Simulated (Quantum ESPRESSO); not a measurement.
**How the smearing moves the magnetism of PrIn**

Aim: see how far moments and order energies of PrIn move with the smearing, and what each rung costs.

Calculated with Quantum ESPRESSO 7.5; PBE; plane waves with SSSP 1.3 efficiency PBE potentials, no spin-orbit coupling (settings of the first rung).

## 1. Starting point

The structure is cubic, space group Pm-3m (No. 221). The conventional cell has a = 3.899 Å, b = 3.899 Å, c = 3.899 Å, α = 90.00°, β = 90.00°, γ = 90.00°. Nearest to Pr lie 8 In at 3.38 Å. Nearest to In lie 8 Pr at 3.38 Å. Farther neighbours are not listed.

The cell comes from Materials Project 2023-11-01, a database of computed structures, and need not be the stable phase.

## 2. Rung 1, start ferro +

Contents of pw.in:

```
&CONTROL
  calculation = 'scf'
  prefix = 'pwscf'
  outdir = './tmp'
  pseudo_dir = './pseudo'
  disk_io = 'nowf'
  tprnfor = .true.
  tstress = .true.
/
&SYSTEM
  ibrav = 0
  celldm(1) = 8
  nat = 2
  ntyp = 2
  ecutwfc = 50
  ecutrho = 400
  nbnd = 21
  occupations = 'smearing'
  smearing = 'fd'
  degauss = 0.02204959
  nspin = 2
  starting_magnetization(1) = 0.1538
  starting_magnetization(2) = 0
/
&ELECTRONS
  conv_thr = 4d-09
  electron_maxstep = 150
  mixing_beta = 0.3
/
ATOMIC_SPECIES
Pr    140.9077 Pr.paw.z_13.atompaw.wentzcovitch.v1.2.upf
In    114.8180 In.pbe-dn-rrkjus_psl.0.2.2.UPF
CELL_PARAMETERS alat
   0.9209415555110    0.0000000000000    0.0000000000000
   0.0000000000000    0.9209415555110    0.0000000000000
   0.0000000000000    0.0000000000000    0.9209415555110
ATOMIC_POSITIONS crystal
Pr      0.5000000000    0.5000000000    0.5000000000
In      0.0000000000    0.0000000000    0.0000000000
K_POINTS automatic
8 8 8 0 0 0
```

The run is started by

```sh
$ OMP_NUM_THREADS=1 mpirun -n 4 pw.x -nk 4 -in pw.in > pw.out
```

The program printed:

```text
Program PWSCF v.7.5 starts

     file Pr.paw.z_13.atompaw.wentzcovitch.v1.2.upf: wavefunction(s)  6S 0P 5D 0D 0F renormalized
     file In.pbe-dn-rrkjus_psl.0.2.2.UPF: wavefunction(s)  5S renormalized
     Message from routine setup:
     using ibrav=0 with symmetry is DISCOURAGED, use correct ibrav instead

     K-points division:     npool     =       4
     Subspace diagonalization in iterative solution of the eigenvalue problem:

     bravais-lattice index     =            0
     lattice parameter (alat)  =       8.0000  a.u.
     unit-cell volume          =     399.9136 (a.u.)^3
     number of atoms/cell      =            2
     number of atomic types    =            2
     number of electrons       =        26.00
     number of Kohn-Sham states=           21
     kinetic-energy cutoff     =      50.0000  Ry
     charge density cutoff     =     400.0000  Ry
     scf convergence threshold =      4.0E-09
     mixing beta               =       0.3000
     number of iterations used =            8  plain     mixing
     Exchange-correlation= PBE
                           (   1   4   3   4   0   0   0)

     celldm(1)=   8.000000  celldm(2)=   0.000000  celldm(3)=   0.000000
     celldm(4)=   0.000000  celldm(5)=   0.000000  celldm(6)=   0.000000

     crystal axes: (cart. coord. in units of alat)
               a(1) = (   0.920942   0.000000   0.000000 )
               a(2) = (   0.000000   0.920942   0.000000 )
               a(3) = (   0.000000   0.000000   0.920942 )

     reciprocal axes: (cart. coord. in units 2 pi/alat)
               b(1) = (  1.085845  0.000000  0.000000 )
               b(2) = (  0.000000  1.085845  0.000000 )
               b(3) = (  0.000000  0.000000  1.085845 )

     PseudoPot. # 1 for Pr read from file:
     Pr.paw.z_13.atompaw.wentzcovitch.v1.2.upf
     Pseudo is Projector augmented-wave + core cor, Zval = 13.0

     PseudoPot. # 2 for In read from file:
     In.pbe-dn-rrkjus_psl.0.2.2.UPF
     Pseudo is Ultrasoft + core correction, Zval = 13.0

     atomic species   valence    mass     pseudopotential
     Pr               13.00   140.90770     Pr( 1.00)
     In               13.00   114.81800     In( 1.00)

     Starting magnetic structure
     atomic species   magnetization
     Pr              0.154
     In              0.000

     48 Sym. Ops., with inversion, found

   Cartesian axes

     site n.     atom                  positions (alat units)
         1        Pr     tau(   1) = (   0.4604708   0.4604708   0.4604708  )
         2        In     tau(   2) = (   0.0000000   0.0000000   0.0000000  )

     number of k points=    35  Fermi-Dirac smearing, width (Ry)=  0.0220
                       cart. coord. in units 2pi/alat
        k(    1) = (   0.0000000   0.0000000   0.0000000), wk =   0.0019531
        k(    2) = (   0.0000000   0.0000000   0.1357307), wk =   0.0117188
        k(    3) = (   0.0000000   0.0000000   0.2714613), wk =   0.0117188
        k(    4) = (   0.0000000   0.0000000   0.4071920), wk =   0.0117188
        k(    5) = (   0.0000000   0.0000000  -0.5429226), wk =   0.0058594
        [... 30 further k-points ...]

     Dense  grid:    54171 G-vectors     FFT dimensions: (  48,  48,  48)

     Smooth grid:    19093 G-vectors     FFT dimensions: (  36,  36,  36)

     Generating pointlists ...
     new r_m :   0.3290 (alat units)  2.6319 (a.u.) for type    1
     new r_m :   0.3290 (alat units)  2.6319 (a.u.) for type    2

     Initial potential from superposition of free atoms

     starting charge      25.9889, renormalised to      26.0000
     Starting wfcs are   41 randomized atomic wfcs
     Checking if some PAW data can be deallocated...

     Self-consistent Calculation

     iteration #  1     ecut=    50.00 Ry     beta= 0.30
     Davidson diagonalization with overlap
     ethr =  1.00E-02,  avg # of iterations =  1.5

     total energy              =    -653.00122249 Ry
     estimated scf accuracy    <       0.62247230 Ry

     total magnetization       =     2.60 Bohr mag/cell
     absolute magnetization    =     2.60 Bohr mag/cell

     iteration #  2     ecut=    50.00 Ry     beta= 0.30
     Davidson diagonalization with overlap
     ethr =  2.39E-03,  avg # of iterations =  8.0

     total energy              =    -653.20521256 Ry
     estimated scf accuracy    <       2.85844139 Ry

     total magnetization       =     0.51 Bohr mag/cell
     absolute magnetization    =     0.52 Bohr mag/cell

     [... further iterations left out ...]

     iteration # 23     ecut=    50.00 Ry     beta= 0.30
     Davidson diagonalization with overlap
     ethr =  4.84E-11,  avg # of iterations =  7.6

     total energy              =    -653.31991023 Ry
     estimated scf accuracy    <       0.00000001 Ry

     total magnetization       =     2.43 Bohr mag/cell
     absolute magnetization    =     2.44 Bohr mag/cell

     iteration # 24     ecut=    50.00 Ry     beta= 0.30
     Davidson diagonalization with overlap
     ethr =  4.47E-11,  avg # of iterations =  1.9

     Magnetic moment per site  (integrated on atomic sphere of radius R)
     atom   1 (R=0.329)  charge= 10.9524  magn=  2.2353
     atom   2 (R=0.329)  charge= 12.0478  magn=  0.0129

     End of self-consistent calculation

     [... lines left out ...]
     the Fermi energy is    11.2875 ev

!    total energy              =    -653.31991023 Ry
     estimated scf accuracy    <          2.6E-09 Ry
     smearing contrib. (-TS)   =      -0.12502295 Ry
     internal energy E=F+TS    =    -653.19488728 Ry

     The total energy is F=E-TS. E is the sum of the following terms:
     one-electron contribution =     -57.98953896 Ry
     hartree contribution      =      51.04298158 Ry
     xc contribution           =     -59.78454592 Ry
     ewald contribution        =    -166.95697172 Ry
     one-center paw contrib.   =    -419.50681225 Ry

     total magnetization       =     2.43 Bohr mag/cell
     absolute magnetization    =     2.44 Bohr mag/cell

     convergence has been achieved in  24 iterations

     Forces acting on atoms (cartesian axes, Ry/au):

     atom    1 type  1   force =     0.00000000    0.00000000    0.00000000
     atom    2 type  2   force =     0.00000000    0.00000000    0.00000000

     Total force =     0.000000     Total SCF correction =     0.000000

     Computing stress (Cartesian axis) and pressure

          total   stress  (Ry/bohr**3)                   (kbar)     P=        6.99
   0.00004749   0.00000000   0.00000000            6.99        0.00        0.00
   0.00000000   0.00004749   0.00000000            0.00        6.99        0.00
   0.00000000   0.00000000   0.00004749            0.00        0.00        6.99

=------------------------------------------------------------------------------=
   JOB DONE.
=------------------------------------------------------------------------------=
```

Elapsed: 57 s, on 4 MPI ranks of Intel Xeon Platinum 8375C at 2.90GHz (Ice Lake), shared host; peak memory 0.87 GiB; 3.8 min of CPU time.

Spin moment in the atom's sphere by atom:

```csv
atom,spin moment in the atom's sphere (μB)
Pr1,2.24
In2,0.01
```

Read from the output:

```yaml
magnetization: 2.43 μB
final_state: ferromagnetic
```

## 3. Rung 1, start antiferro q=(0,1/2,1/2) +-

The wavevector q is in fractions of the reciprocal vectors of the crystal's primitive cell, as the cells of these inputs are built from it; moments change sign between cells as cos(2π q·R).

Contents of pw.in:

```
&CONTROL
  calculation = 'scf'
  prefix = 'pwscf'
  outdir = './tmp'
  pseudo_dir = './pseudo'
  disk_io = 'nowf'
  tprnfor = .true.
  tstress = .true.
/
&SYSTEM
  ibrav = 0
  celldm(1) = 8
  nat = 4
  ntyp = 3
  ecutwfc = 50
  ecutrho = 400
  nbnd = 35
  occupations = 'smearing'
  smearing = 'fd'
  degauss = 0.02204959
  nspin = 2
  starting_magnetization(1) = 0.1538
  starting_magnetization(2) = -0.1538
  starting_magnetization(3) = 0
/
&ELECTRONS
  conv_thr = 8d-09
  electron_maxstep = 150
  mixing_beta = 0.3
/
ATOMIC_SPECIES
Pr1   140.9077 Pr.paw.z_13.atompaw.wentzcovitch.v1.2.upf
Pr2   140.9077 Pr.paw.z_13.atompaw.wentzcovitch.v1.2.upf
In    114.8180 In.pbe-dn-rrkjus_psl.0.2.2.UPF
CELL_PARAMETERS alat
   0.9209415555110    0.0000000000000    0.0000000000000
   0.0000000000000    1.8418831110221    0.0000000000000
   0.0000000000000    0.9209415555110    0.9209415555110
ATOMIC_POSITIONS crystal
Pr1     0.5000000000    0.0000000000    0.5000000000
Pr2     0.5000000000    0.5000000000    0.5000000000
In      0.0000000000    0.0000000000    0.0000000000
In      0.0000000000    0.5000000000    0.0000000000
K_POINTS automatic
8 4 8 0 0 0
```

The program printed:

```text
     [... lines left out ...]
Program PWSCF v.7.5 starts
     [... lines left out ...]
     number of atoms/cell      =            4
     [... lines left out ...]
     number of electrons       =        52.00
     number of Kohn-Sham states=           35
     kinetic-energy cutoff     =      50.0000  Ry
     charge density cutoff     =     400.0000  Ry
     scf convergence threshold =      8.0E-09
     [... lines left out ...]
     16 Sym. Ops., with inversion, found ( 8 have fractional translation)
     [... lines left out ...]
     number of k points=    45  Fermi-Dirac smearing, width (Ry)=  0.0220
     [... lines left out ...]
     iteration # 31     ecut=    50.00 Ry     beta= 0.30
     [... lines left out ...]
     Magnetic moment per site  (integrated on atomic sphere of radius R)
     atom   1 (R=0.329)  charge= 10.9520  magn=  2.2469
     atom   2 (R=0.329)  charge= 10.9519  magn= -2.2468
     atom   3 (R=0.329)  charge= 12.0482  magn= -0.0000
     atom   4 (R=0.329)  charge= 12.0482  magn= -0.0000
     [... lines left out ...]
     the Fermi energy is    11.2977 ev
!    total energy              =   -1306.63850783 Ry
     estimated scf accuracy    <          6.0E-09 Ry
     smearing contrib. (-TS)   =      -0.24584613 Ry
     [... lines left out ...]
     total magnetization       =     0.00 Bohr mag/cell
     absolute magnetization    =     4.89 Bohr mag/cell
     convergence has been achieved in  31 iterations
     [... lines left out ...]
     Total force =     0.000000     Total SCF correction =     0.000000
     [... lines left out ...]
          total   stress  (Ry/bohr**3)                   (kbar)     P=        6.74
     [... lines left out ...]
```

Run time: 5.1 min. Hardware: 4 MPI ranks; peak memory 1.7 GiB; 20 min of CPU time.

Spin moment in the atom's sphere by atom:

```csv
atom,spin moment in the atom's sphere (μB)
Pr1,2.25
Pr2,-2.25
In3,0.00
In4,0.00
```

Read from the output:

- magnetization: 0 μB
- final state: antiferromagnetic

## 4. Rung 2, start ferro +

Contents of pw.in:

```
&CONTROL
  calculation = 'scf'
  prefix = 'pwscf'
  outdir = './tmp'
  pseudo_dir = './pseudo'
  disk_io = 'nowf'
  tprnfor = .true.
  tstress = .true.
/
&SYSTEM
  ibrav = 0
  celldm(1) = 8
  nat = 2
  ntyp = 2
  ecutwfc = 50
  ecutrho = 400
  nbnd = 21
  occupations = 'smearing'
  smearing = 'fd'
  degauss = 0.00734986
  nspin = 2
  starting_magnetization(1) = 0.1538
  starting_magnetization(2) = 0
/
&ELECTRONS
  conv_thr = 4d-09
  electron_maxstep = 150
  mixing_beta = 0.3
/
ATOMIC_SPECIES
Pr    140.9077 Pr.paw.z_13.atompaw.wentzcovitch.v1.2.upf
In    114.8180 In.pbe-dn-rrkjus_psl.0.2.2.UPF
CELL_PARAMETERS alat
   0.9209415555110    0.0000000000000    0.0000000000000
   0.0000000000000    0.9209415555110    0.0000000000000
   0.0000000000000    0.0000000000000    0.9209415555110
ATOMIC_POSITIONS crystal
Pr      0.5000000000    0.5000000000    0.5000000000
In      0.0000000000    0.0000000000    0.0000000000
K_POINTS automatic
8 8 8 0 0 0
```

The program printed:

```text
     [... lines left out ...]
Program PWSCF v.7.5 starts
     [... lines left out ...]
     number of atoms/cell      =            2
     [... lines left out ...]
     number of electrons       =        26.00
     number of Kohn-Sham states=           21
     kinetic-energy cutoff     =      50.0000  Ry
     charge density cutoff     =     400.0000  Ry
     scf convergence threshold =      4.0E-09
     [... lines left out ...]
     48 Sym. Ops., with inversion, found
     [... lines left out ...]
     number of k points=    35  Fermi-Dirac smearing, width (Ry)=  0.0073
     [... lines left out ...]
     iteration # 16     ecut=    50.00 Ry     beta= 0.30
     [... lines left out ...]
     Magnetic moment per site  (integrated on atomic sphere of radius R)
     atom   1 (R=0.329)  charge= 10.9405  magn=  2.3422
     atom   2 (R=0.329)  charge= 12.0538  magn=  0.0304
     [... lines left out ...]
     the Fermi energy is    11.2384 ev
!    total energy              =    -653.25858427 Ry
     estimated scf accuracy    <          3.8E-09 Ry
     smearing contrib. (-TS)   =      -0.01961066 Ry
     [... lines left out ...]
     total magnetization       =     2.62 Bohr mag/cell
     absolute magnetization    =     2.62 Bohr mag/cell
     convergence has been achieved in  16 iterations
     [... lines left out ...]
     Total force =     0.000000     Total SCF correction =     0.000000
     [... lines left out ...]
          total   stress  (Ry/bohr**3)                   (kbar)     P=        0.06
     [... lines left out ...]
```

It took 42 s on 4 MPI ranks; peak memory 0.86 GiB.

This step gave:

```yaml
magnetization: 2.618 μB
final_state: ferromagnetic
largest_moment: 2.342 μB
```

## 5. Rung 2, start antiferro q=(0,1/2,1/2) +-

Contents of pw.in:

```
&CONTROL
  calculation = 'scf'
  prefix = 'pwscf'
  outdir = './tmp'
  pseudo_dir = './pseudo'
  disk_io = 'nowf'
  tprnfor = .true.
  tstress = .true.
/
&SYSTEM
  ibrav = 0
  celldm(1) = 8
  nat = 4
  ntyp = 3
  ecutwfc = 50
  ecutrho = 400
  nbnd = 35
  occupations = 'smearing'
  smearing = 'fd'
  degauss = 0.00734986
  nspin = 2
  starting_magnetization(1) = 0.1538
  starting_magnetization(2) = -0.1538
  starting_magnetization(3) = 0
/
&ELECTRONS
  conv_thr = 8d-09
  electron_maxstep = 150
  mixing_beta = 0.3
/
ATOMIC_SPECIES
Pr1   140.9077 Pr.paw.z_13.atompaw.wentzcovitch.v1.2.upf
Pr2   140.9077 Pr.paw.z_13.atompaw.wentzcovitch.v1.2.upf
In    114.8180 In.pbe-dn-rrkjus_psl.0.2.2.UPF
CELL_PARAMETERS alat
   0.9209415555110    0.0000000000000    0.0000000000000
   0.0000000000000    1.8418831110221    0.0000000000000
   0.0000000000000    0.9209415555110    0.9209415555110
ATOMIC_POSITIONS crystal
Pr1     0.5000000000    0.0000000000    0.5000000000
Pr2     0.5000000000    0.5000000000    0.5000000000
In      0.0000000000    0.0000000000    0.0000000000
In      0.0000000000    0.5000000000    0.0000000000
K_POINTS automatic
8 4 8 0 0 0
```

The program printed:

```text
     [... lines left out ...]
Program PWSCF v.7.5 starts
     [... lines left out ...]
     number of atoms/cell      =            4
     [... lines left out ...]
     number of electrons       =        52.00
     number of Kohn-Sham states=           35
     kinetic-energy cutoff     =      50.0000  Ry
     charge density cutoff     =     400.0000  Ry
     scf convergence threshold =      8.0E-09
     [... lines left out ...]
     16 Sym. Ops., with inversion, found ( 8 have fractional translation)
     [... lines left out ...]
     number of k points=    45  Fermi-Dirac smearing, width (Ry)=  0.0073
     [... lines left out ...]
     iteration # 48     ecut=    50.00 Ry     beta= 0.30
     [... lines left out ...]
     Magnetic moment per site  (integrated on atomic sphere of radius R)
     atom   1 (R=0.329)  charge= 10.9379  magn=  2.2928
     atom   2 (R=0.329)  charge= 10.9378  magn= -2.2920
     atom   3 (R=0.329)  charge= 12.0538  magn= -0.0000
     atom   4 (R=0.329)  charge= 12.0538  magn= -0.0000
     [... lines left out ...]
     the Fermi energy is    11.2291 ev
!    total energy              =   -1306.51725670 Ry
     estimated scf accuracy    <          4.7E-09 Ry
     smearing contrib. (-TS)   =      -0.03632584 Ry
     [... lines left out ...]
     total magnetization       =     0.00 Bohr mag/cell
     absolute magnetization    =     5.07 Bohr mag/cell
     convergence has been achieved in  48 iterations
     [... lines left out ...]
     Total force =     0.000000     Total SCF correction =     0.000000
     [... lines left out ...]
          total   stress  (Ry/bohr**3)                   (kbar)     P=       -0.49
     [... lines left out ...]
```

Run time: 7.4 min. Hardware: 4 MPI ranks; peak memory 1.7 GiB.

This step gave:

* magnetization: 0 μB
* final state: antiferromagnetic
* largest moment: 2.293 μB

## 6. Rung 3, start ferro +

Contents of pw.in:

```
&CONTROL
  calculation = 'scf'
  prefix = 'pwscf'
  outdir = './tmp'
  pseudo_dir = './pseudo'
  disk_io = 'nowf'
  tprnfor = .true.
  tstress = .true.
/
&SYSTEM
  ibrav = 0
  celldm(1) = 8
  nat = 2
  ntyp = 2
  ecutwfc = 50
  ecutrho = 400
  nbnd = 21
  occupations = 'smearing'
  smearing = 'fd'
  degauss = 0.00183747
  nspin = 2
  starting_magnetization(1) = 0.1538
  starting_magnetization(2) = 0
/
&ELECTRONS
  conv_thr = 4d-09
  electron_maxstep = 150
  mixing_beta = 0.3
/
ATOMIC_SPECIES
Pr    140.9077 Pr.paw.z_13.atompaw.wentzcovitch.v1.2.upf
In    114.8180 In.pbe-dn-rrkjus_psl.0.2.2.UPF
CELL_PARAMETERS alat
   0.9209415555110    0.0000000000000    0.0000000000000
   0.0000000000000    0.9209415555110    0.0000000000000
   0.0000000000000    0.0000000000000    0.9209415555110
ATOMIC_POSITIONS crystal
Pr      0.5000000000    0.5000000000    0.5000000000
In      0.0000000000    0.0000000000    0.0000000000
K_POINTS automatic
8 8 8 0 0 0
```

The program printed:

```text
     [... lines left out ...]
Program PWSCF v.7.5 starts
     [... lines left out ...]
     number of atoms/cell      =            2
     [... lines left out ...]
     number of electrons       =        26.00
     number of Kohn-Sham states=           21
     kinetic-energy cutoff     =      50.0000  Ry
     charge density cutoff     =     400.0000  Ry
     scf convergence threshold =      4.0E-09
     [... lines left out ...]
     48 Sym. Ops., with inversion, found
     [... lines left out ...]
     number of k points=    35  Fermi-Dirac smearing, width (Ry)=  0.0018
     [... lines left out ...]
     iteration # 18     ecut=    50.00 Ry     beta= 0.30
     [... lines left out ...]
     Magnetic moment per site  (integrated on atomic sphere of radius R)
     atom   1 (R=0.329)  charge= 10.9413  magn=  2.3844
     atom   2 (R=0.329)  charge= 12.0533  magn=  0.0361
     [... lines left out ...]
     the Fermi energy is    11.2308 ev
!    total energy              =    -653.24654676 Ry
     estimated scf accuracy    <          2.5E-09 Ry
     smearing contrib. (-TS)   =      -0.00296330 Ry
     [... lines left out ...]
     total magnetization       =     2.71 Bohr mag/cell
     absolute magnetization    =     2.71 Bohr mag/cell
     convergence has been achieved in  18 iterations
     [... lines left out ...]
     Total force =     0.000000     Total SCF correction =     0.000000
     [... lines left out ...]
          total   stress  (Ry/bohr**3)                   (kbar)     P=       -0.93
     [... lines left out ...]
```

The job ended after 46 s (4 MPI ranks; peak memory 0.87 GiB; 3 min of CPU time).

Read from the output:

- magnetization: 2.709 μB
- final state: ferromagnetic
- largest moment: 2.384 μB

[end of part 1 of 3]

[Logs and program files are shortened in this print: banners, set-up blocks, solver, clock and traceback lines can be left out without a mark of their own.]

[Logs are printed without paths, hosts, clocks, repeated set-up lines and the standing remarks that a program may print on its own settings, such as how far it seeks lower states.]

[Hosts, paths, dates, database ids (printed as entryN), source tags and the programs' standing remarks are cut or masked in the printed files.]

[Where a cell is said to come from a database of computed structures, the database is the Materials Project.]
